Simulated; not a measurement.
# The energy per atom of SrZn2 (Imma)

A reference phase for chemical potentials: SrZn2 (Imma).

Calculated with an electronic-structure code; plane-wave PAW DFT, r2SCAN; relaxation of a reference phase for chemical potentials; PAW set soft_1.

### 1. Starting point

Symmetry: Imma, No. 74, orthorhombic system. Conventional cell: a = 4.740 Å, b = 7.729 Å, c = 7.661 Å, α = 90.00°, β = 90.00°, γ = 90.00°. Nearest to Sr lie 12 Zn at 3.22 to 3.52 Å. Zn has 4 Zn at 2.71 to 2.80 Å and 6 Sr at 3.22 to 3.52 Å nearest. Farther neighbours are not listed.

### 2. Reference phase

Lattice and positions are set free, within the symmetry that the program keeps.

r2scan/input.yaml

```yaml
crystal:
  lattice:
    - [-2.370152, 3.8647493, 3.8303729]
    - [2.370152, -3.8647493, 3.8303729]
    - [2.370152, 3.8647493, -3.8303729]
  atoms:
    - { symbol: Sr, position: [0.3034711, 0.0534711, 0.25] }
    - { symbol: Sr, position: [0.6965289, 0.9465289, 0.75] }
    - { symbol: Zn, position: [0.73248883, 0.6635855, 0.06890333] }
    - { symbol: Zn, position: [0.26751117, 0.3364145, 0.93109667] }
    - { symbol: Zn, position: [0.09468217, 0.6635855, 0.43109667] }
    - { symbol: Zn, position: [0.90531783, 0.3364145, 0.56890333] }
basis:
  ecutwfc: 500
  xc_grid: 2
hamiltonian:
  xc: r2scan
  pseudopotentials: { kind: paw, paw: { folder: soft_1 } }
kpoints:
  mp_grid: { grid: [10, 10, 10] }
scf:
  occupations: { method: fermi_dirac, width: 0.05 }
  max_iter: 150
output:
  forces: true
  stress: true
relax:
  f_tol: 0.01
  max_steps: 60
  cell: {}
checkpoint:
  write: "../r2scan.run"
  compress: false
  write_wavefunctions: false
  write_every: 100000
```

Run with:

```sh
> dft run input.yaml --threads 4 --pin off --max-ram 6594MiB --backend cpu --events-out ev --progress --plain --runs-dir out
```

Numbers of over 12 decimals in the logs are rounded to 6 here.

The log of the run:

```text
[... repeated set-up lines and file paths are left out, and long positions are rounded to six places ...]
Engine: dft, x86_64-unknown-linux-gnu
Pseudopotentials: kind: paw
Pseudopotential: Sr, paw, valence charge 10, recommended cutoff 500 eV (meta_gga), soft_1/Sr.paw
Pseudopotential: Zn, paw, valence charge 12, recommended cutoff 500 eV (meta_gga), soft_1/Zn.paw
Functional definition: r2SCAN
  parameter k0 = 0.174
  parameter k1 = 0.065
  parameter a1 = 4.9479
  exchange = r2scan_x(k0 = k0, k1 = k1, a1 = a1)
  correlation = r2scan_c
Crystal: 6 atoms, lattice volume = 140.346 Å³
Basis set: ecut = 500 eV, 3583 PW (Γ), exchange–correlation on 90×90×90 points (8 copies of the dense FFT grid, shifted against one another)
Bands: 41, of which v1, the nominal top of the filled ones, is band 34 counted from 1 (33 counted from 0)
Symmetry: 8 space group operations
Space group: Imma (ITA 74), of the structure as read, at distance tolerance 5.2e-5 Å
k-points: 171 of 1000
Non-local potential: Sr, projectors of the file, l = 0: 3, l = 1: 2, l = 2: 2
Non-local potential: Zn, projectors of the file, l = 0: 2, l = 1: 2, l = 2: 3, l = 3: 1
PAW form: soft (Blöchl's): semilocal exchange-correlation on the pseudo side does not see the compensation charge
PAW frozen core: Sr, regenerated for the run's functional (the file was generated under x = pbe(κ = 0.804, μ = 0.219515), c = pbe(β = 0.066725))
PAW frozen core: Zn, regenerated for the run's functional (the file was generated under x = pbe(κ = 0.804, μ = 0.219515), c = pbe(β = 0.066725))
PAW one-centre angular grid: Sr, 302 points (default); XC on 160 Gauss nodes
PAW one-centre angular grid: Zn, 590 points (default); XC on 160 Gauss nodes
Initial density: superposition of atomic densities (chi_scale 0.1, normalization cell, long waves kept (reshape's long-wave potential 0.00 eV rms))
Initial wavefunctions: pseudopotential atomic-orbital guess
Functional: x = r2scan, c = r2scan; τ floored in thin density (d = 2e-4 eV/Å³)
SCF iter   1: F=—  HF=-20416.077132 eV  |F-HF|=—  |Δ(HF+E_count)|=         —  Δρ=6.91e-2  dr2=7.38e0  dr2_τ=9.96e-2  ethr=3.10e-3  ⟨swp⟩=11.3  Hψ=41131  notcnv=0  defer=3
preconditioner: auto → Kerker (q_TF=auto, 2.418 Å⁻¹)  [metal: Δε(μ)=0.008 eV  Ē_g=9.560 eV  σ=0.050 eV  W_gap=0.04  n_scr=36 (ndim 8)  ℏωp=25.1 eV  f_vac=0.000  D(μ)=3.76/eV (n_scr^D=16)]
SCF iter   2: F=—  HF=-20414.723035 eV  |F-HF|=—  |Δ(HF+E_count)|=    1.35e0  Δρ=2.63e-2  dr2=9.14e-1  dr2_τ=2.12e-2  ethr=3.10e-3  ⟨swp⟩=3.8  Hψ=15110  notcnv=0  defer=74
SCF iter   3: F=—  HF=-20414.498426 eV  |F-HF|=—  |Δ(HF+E_count)|=   2.25e-1  Δρ=1.41e-2  dr2=5.99e-1  dr2_τ=2.18e-3  ethr=1.34e-3  ⟨swp⟩=3.1  Hψ=14462  notcnv=0  defer=120
SCF iter   4: F=—  HF=-20414.450255 eV  |F-HF|=—  |Δ(HF+E_count)|=   4.82e-2  Δρ=8.42e-3  dr2=6.12e-2  dr2_τ=5.37e-4  ethr=8.81e-4  ⟨swp⟩=3.8  Hψ=13567  notcnv=0  defer=121
SCF iter   5: F=—  HF=-20414.468716 eV  |F-HF|=—  |Δ(HF+E_count)|=   1.85e-2  Δρ=1.42e-3  dr2=2.24e-3  dr2_τ=2.39e-4  ethr=8.99e-5  ⟨swp⟩=3.1  Hψ=14752  notcnv=0  defer=174
SCF iter   6: F=—  HF=-20414.469669 eV  |F-HF|=—  |Δ(HF+E_count)|=   9.52e-4  Δρ=5.32e-4  dr2=3.86e-4  dr2_τ=4.91e-6  ethr=3.29e-6  ⟨swp⟩=2.0  Hψ=12309  notcnv=0  defer=174
SCF iter   7: F=—  HF=-20414.469885 eV  |F-HF|=—  |Δ(HF+E_count)|=   2.16e-4  Δρ=1.05e-4  dr2=3.07e-5  dr2_τ=6.69e-7  ethr=5.68e-7  ⟨swp⟩=2.0  Hψ=12362  notcnv=0  defer=174
SCF iter   8: F=—  HF=-20414.469830 eV  |F-HF|=—  |Δ(HF+E_count)|=   5.49e-5  Δρ=5.14e-5  dr2=8.17e-6  dr2_τ=1.47e-7  ethr=4.52e-8  ⟨swp⟩=2.0  Hψ=12387  notcnv=0  defer=174
SCF iter   9: F=—  HF=-20414.469833 eV  |F-HF|=—  |Δ(HF+E_count)|=   2.56e-6  Δρ=1.96e-5  dr2=1.10e-6  dr2_τ=1.40e-8  ethr=1.20e-8  ⟨swp⟩=2.0  Hψ=12367  notcnv=0  defer=174
SCF iter  10: F=-20414.469833 eV  HF=-20414.469833 eV  |F-HF|=1.46e-8  |Δ(HF+E_count)|=   4.58e-8  Δρ=3.36e-6  dr2=2.27e-8  dr2_τ=1.05e-9  ethr=1.47e-10  ⟨swp⟩=4.0  Hψ=37274  notcnv=0
SCF 1 converged in 10 iterations: F = -20414.469833 eV  dr2 = 2.27e-8
  greatest PAW one-centre occupation: 0.989 electrons in one spin orbital (limit 2), on the Sr atom at site 1 (counted from 0), in its partial waves of l = 0
relax step   1: F+E_penalty+E_count = -20414.46983273 eV  Δ(F+E_penalty+E_count) = +0.000e0 eV  max|allowed force component| = 1.025e-2 eV/Å  Δτ_max = 0.0000 Å  P = -0.020 GPa  Ω = 140.346 Å³  (10 SCF iters, dr2 threshold 1.00e-7 eV, accepted)
[... the SCF cycles and remarks between the steps are left out from here to the last step ...]
relax step   2: F+E_penalty+E_count = -20414.46994484 eV  Δ(F+E_penalty+E_count) = -1.121e-4 eV  max|allowed force component| = 7.765e-3 eV/Å  Δτ_max = 0.0023 Å  P = +0.004 GPa  Ω = 140.284 Å³  energy of the carried Pulay correction = +1.273e-5 eV  (7 SCF iters, dr2 threshold 7.61e-9 eV, accepted)
Initial wavefunctions: pseudopotential atomic-orbital guess (no wavefunctions were taken with the density)
iter 1 solved again at ethr=8.14e-7 eV; its pass at ethr=3.10e-3 eV (dr2=5.53e-4 eV) is discarded
SCF iter   1: F=—  HF=-20414.470009 eV  |F-HF|=—  |Δ(HF+E_count)|=         —  Δρ=1.50e-6  dr2=3.03e-9  dr2_τ=7.29e-10  ethr=8.14e-7  ⟨swp⟩=3.7  Hψ=61699  notcnv=0
eigensolver tolerance schedule: the retry pair's looser diagonalisation over-reported the residual by 182419.72 of it (diagonalisation noise at an unbounded share of the residual, at the tolerance the schedule requests for it); [...]
SCF iter   2: F=—  HF=-20414.469932 eV  |F-HF|=—  |Δ(HF+E_count)|=   7.65e-5  Δρ=2.43e-6  dr2=4.33e-9  dr2_τ=8.57e-11  ethr=4.46e-12  ⟨swp⟩=4.9  Hψ=24293  notcnv=0
SCF iter   3: F=—  HF=-20414.469932 eV  |F-HF|=—  |Δ(HF+E_count)|=  7.17e-10  Δρ=1.08e-6  dr2=9.81e-10  dr2_τ=2.09e-11  ethr=4.46e-12  ⟨swp⟩=2.0  Hψ=10462  notcnv=0
SCF iter   4: F=—  HF=-20414.469932 eV  |F-HF|=—  |Δ(HF+E_count)|=  1.13e-10  Δρ=3.45e-7  dr2=9.34e-11  dr2_τ=6.53e-12  ethr=1.44e-12  ⟨swp⟩=2.0  Hψ=11469  notcnv=0
SCF iter   5: F=-20414.469932 eV  HF=-20414.469932 eV  |F-HF|=7.28e-12  |Δ(HF+E_count)|=  5.09e-11  Δρ=1.89e-7  dr2=3.70e-11  dr2_τ=3.41e-13  ethr=1.00e-12  ⟨swp⟩=5.0  Hψ=28414  notcnv=0
SCF 3 converged in 5 iterations: F = -20414.469932 eV  dr2 = 3.70e-11
relax step   3: F+E_penalty+E_count = -20414.46993221 eV  Δ(F+E_penalty+E_count) = +1.263e-5 eV  max|allowed force component| = 7.772e-3 eV/Å  Δτ_max = 0.0000 Å  P = +0.004 GPa  Ω = 140.284 Å³  stress off target by 3.75e-2 GPa  SCF on the basis re-selected at this cell (its energy is not comparable with the rows above)  (5 SCF iters)
basis re-selected at this cell: Δ(F+E_penalty+E_count) = +1.263e-5 eV, ΔP = -0.000 GPa vs the last step (what re-selecting the basis moved, of the pressure what is left beyond the Pulay correction that the steps carried, after the strain that the cell walked [...]
SCF converged after 5 iterations
Free energy (F): -20414.469932 eV
Harris-Foulkes:  -20414.469932 eV  (|F-HF|=7.28e-12)
Internal energy: -20414.442081 eV  (E = F + TS)
E sigma→0 (E₀):  -20414.456006 eV
Entropy (-TS):   -0.027852 eV (-4.642 meV/atom)
Fermi energy:    8.568400 eV
--- Per-component energies (eV) ---
  E_band       = -110.795346
  E_kinetic    = 1050.954716
  E_local      = -9550.449624  (includes V_loc(G=0)·N_el)
  E_nonlocal   = 3749.768898
  E_hartree    = 3482.761527
  E_xc         = -607.083535
  E_vxc        = -545.119437  (∫ρ·V_xc dr)
  E_paw        = -13075.820869  (= ΣΔE_a)
  E_vpaw       = -1811.285206  (= ΣTr[D̂ρ^β])
  E_aug_tail   = 0.000273  (compensation charges beyond the density's cutoff)
  E_vtau       = 29.812499  (kinetic-family band-sum trace: ∫τ·v_τ [+ j·A + Jᵃ·Aᵃ] dr)
  E_ewald      = -5463.550927
  E_core_change = -1.022540  (= ΣΔE_core)
  E_smearing   = -0.027852  (= −TS)
  E_closure    = 0.000000  (closes the sum)
  Σ components = -20414.469932   (vs F -20414.469932, Δ=0.00e0)
--- Forces (eV/Å), atoms counted from 1 ---
  atom   1  Sr    -0.00000000     0.00000000     0.00424851
  atom   2  Sr     0.00000000     0.00000000    -0.00424851
  atom   3  Zn    -0.00000000     0.00039763    -0.00777158
  atom   4  Zn     0.00000000    -0.00039763     0.00777158
  atom   5  Zn    -0.00000000    -0.00039763    -0.00777158
  atom   6  Zn     0.00000000     0.00039763     0.00777158
  max |Σ_I F_I| component: 1.39e-17 eV/Å
--- Stress (GPa, compression-positive) ---
        0.037473       0.000000       0.000000
        0.000000      -0.001558      -0.000000
        0.000000      -0.000000      -0.024305
  P = ⅓ Tr σ = 0.0039 GPa (0.039 kbar)
--- Relaxed structure (2 steps of the walk, 2 accepted, 1 SCFs on fresh bases) ---
  F+E_penalty+E_count = -20414.46993221 eV   max|allowed force component| = 7.772e-3 eV/Å   (the final SCF, on the basis selected at the relaxed cell)
  cell:  # Å, volume = 140.2836 Å³
    - [-2.371330, 3.862406, 3.829104]
    - [2.371330, -3.862406, 3.829104]
    - [2.371330, 3.862406, -3.829104]
  atoms:
    - { symbol: Sr, position: [0.303175, 0.053175, 0.250000] }
    - { symbol: Sr, position: [0.696825, 0.946825, 0.75] }
    - { symbol: Zn, position: [0.732397, 0.663432, 0.068965] }
    - { symbol: Zn, position: [0.267603, 0.336568, 0.931035] }
    - { symbol: Zn, position: [0.094467, 0.663432, 0.431035] }
    - { symbol: Zn, position: [0.905533, 0.336568, 0.568965] }
```

Wall time 54 s (4 threads of Intel Xeon Platinum 8375C at 2.90GHz (Ice Lake), shared host); peak memory 1.4 GiB.

Little changed from the start: no atom moved by 0.005 Å and no cell edge by 0.1 %.

This step gave:

* energy per atom on the program's zero: -3402.4093 eV

### 3. Results

- formation energy from Sr (fcc) and Zn (hcp): -0.248 eV/atom
- volume per atom, start and end: 23.39 and 23.38 Å³
- cell vectors at the end, lengths: 5.933, 5.933, 5.933 Å

The energy per atom is on the program's own zero and has a meaning only in differences between runs alike.

[Logs are printed without paths, hosts, clocks, repeated set-up lines and the standing remarks that a program may print on its own settings, such as how far it seeks lower states.]

[Elemental Th, Pa, Ac and Ra were run at their measured lattice, without relaxation.]

[Hosts, paths, dates, database ids (printed as entryN), source tags and the programs' standing remarks are cut or masked in the printed files.]
